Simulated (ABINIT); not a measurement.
**SnS2 (P-3m1): least direct gap against volume**

The cell of SnS2 (P-3m1) is scaled evenly and the response computed anew at each volume, on one mesh. The atoms keep their fractional positions.

Cell: a, b, c = 3.639, 3.639, 5.868 Å (primitive vectors), 3 atoms.

Method: ABINIT 10.8.3, PBE, independent particles, k-mesh 12×12×6, Lorentzian half width 0.04 eV.

Launch of the response step: `optic optic.abi`. The series took 30.9 min in all, its band step included, on 4 threads of AMD EPYC (Zen 3) (shared host).

```
V/V₀  V (Å³, primitive cell)  least direct gap (eV)
0.94                   63.26                      ?
0.97                   65.28                  2.032
1.00                   67.30                  1.953
1.03                   69.31                  1.778
1.06                   71.33                  1.620
```

For small changes the quantity should be close to linear in ln V.

Working, on the rows shown:

| x = ln(V/V₀) | y = least direct gap |
| --- | --- |
| -0.0304592 | 2.032 |
| 0 | 1.953 |
| 0.0295588 | 1.778 |
| 0.0582689 | 1.62 |

Means: x̄ = 0.014342, ȳ = 1.8458. Σ(x − x̄)(y − ȳ) = -0.02083, Σ(x − x̄)² = 0.004374. Slope = -0.02083 / 0.004374 = -4.762; intercept = ȳ − slope · x̄ = 1.9141. The line misses the rows shown by at most 0.039 eV.

Task: Fill in the last column of the withheld row.

Result: At x = -0.061875 the line gives y = 2.2087 eV. The run gave 2.105 eV, so the extrapolation is off by 0.1 eV, 21 % of the range in the table. Beyond its data the fit drifts from the curve.

Between the rows on either side of x = 0 the slope is (1.778 − 2.032) / (0.029559 − (-0.030459)) = -4.232. That is a volume deformation potential of -4.2 eV: the least direct gap on this mesh widens by 42 meV for each per cent of compression. The slopes between neighbouring rows jump (-2.3, -2.6, -5.9, -5.5), which marks a change of the band edge or numerical noise, so this slope is rough. The cell comes from an older database entry, whose edges can be off by a per cent or so. PBE gaps are as a rule too small. Spin-orbit coupling is left out.

[Logs are printed without paths, hosts, clocks, repeated set-up lines and the standing remarks that a program may print on its own settings, such as how far it seeks lower states.]
